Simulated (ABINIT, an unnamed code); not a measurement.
Sr2TaGaO6 (I4/m), treated twice.

```xyz
10
Lattice="-2.7877 2.7877 3.9474 2.7877 -2.7877 3.9474 2.7877 2.7877 -3.9474" Properties=species:S:1:pos:R:3 pbc="T T T"
Sr    0.0000    2.7877    1.9737
Sr    2.7877    0.0000    1.9737
Ta    0.0000    0.0000    3.9474
Ga    0.0000    0.0000    0.0000
O     0.0000    0.0000    1.9729
O     0.0000    0.0000    5.9220
O     1.4892    1.2974    0.0000
O     1.4903   -1.2985    3.9474
O     1.2985    1.4903    3.9474
O     1.2974    4.0862    0.0000
```

The cell and positions come from the Crystallography Open Database and are kept as given unless a step says otherwise. Spin-orbit coupling is left out unless a run names it.

The first (ABINIT, G0W0 on LDA, norm-conserving files, 2×2×2 mesh, 133 bands, screening to 114.3 eV, Godby-Needs plasmon pole) moved the gap on the mesh from 3.98 eV to 5.55 eV.

Q: What gap does the second give (ABINIT, G0W0 on LDA, norm-conserving files, 2×2×2 mesh, 251 bands, screening to 176.9 eV, Godby-Needs plasmon pole)?

5.46 eV, that is −0.09 eV from the first. More bands and a higher cutoff deepen the correlation part, unequally for the two edges.

In the G0W0 run levels were corrected at 1 k point alone, so a gap called «on the mesh» is the least over those, and an edge elsewhere would be missed.

The 2×2×2 mesh is coarse for this cell, which bears on the long-range parts of exchange and screening.

Measured cost of this study's runs, whether or not they are used above (ABINIT, LDA, Sr2TaGaO6, 10 atoms, cutoff 62 Ha), on shared hosts:

| run | k-mesh | bands | screening cutoff | frequencies | hardware | wall time |
| --- | --- | --- | --- | --- | --- | --- |
| SCF | 4×4×4 | – | – | – | 14 MPI ranks of Arm Neoverse V2 | 2.3 min |
| states at fixed density | 2×2×2 | 275 | – | – | 4 MPI ranks × 4 threads of Arm Neoverse V2 | 2.3 min |
| screening | 2×2×2 | 133 | 4.2 Ha | plasmon pole | 16 MPI ranks of Arm Neoverse V2 | 80 s |
| G0W0 self-energy | 2×2×2 | 133 | 4.2 Ha | plasmon pole | 16 MPI ranks of Arm Neoverse V2 | 10 s |
| screening | 2×2×2 | 251 | 6.5 Ha | plasmon pole | 16 MPI ranks of Arm Neoverse V2 | 2.8 min |
| G0W0 self-energy | 2×2×2 | 251 | 6.5 Ha | plasmon pole | 16 MPI ranks of Arm Neoverse V2 | 14 s |

Each time is that of one step. Some steps read the files of earlier runs, which need not all be listed here.

[Paths, hosts, dates, memory and timing lines, banners, echoed tables and standing remarks are left out of the program output.]

[Logs are printed without paths, hosts, clocks, repeated set-up lines and the standing remarks that a program may print on its own settings, such as how far it seeks lower states.]

[Runs of the session that timed out or met a known fault of the program may be left out.]

[Hosts, paths, dates, database ids (printed as entryN), source tags and the programs' standing remarks are cut or masked in the printed files.]

[G0W0 gaps are taken among the corrected bands and points alone; a level outside them can change the order at an edge.]

[Where the unnamed code stands beside ABINIT at settings called matched, ABINIT's density can come from a denser mesh and the files from another edition; pairs whose starting gaps differed by over 0.03 eV were left out, so agreement reads better than it is.]
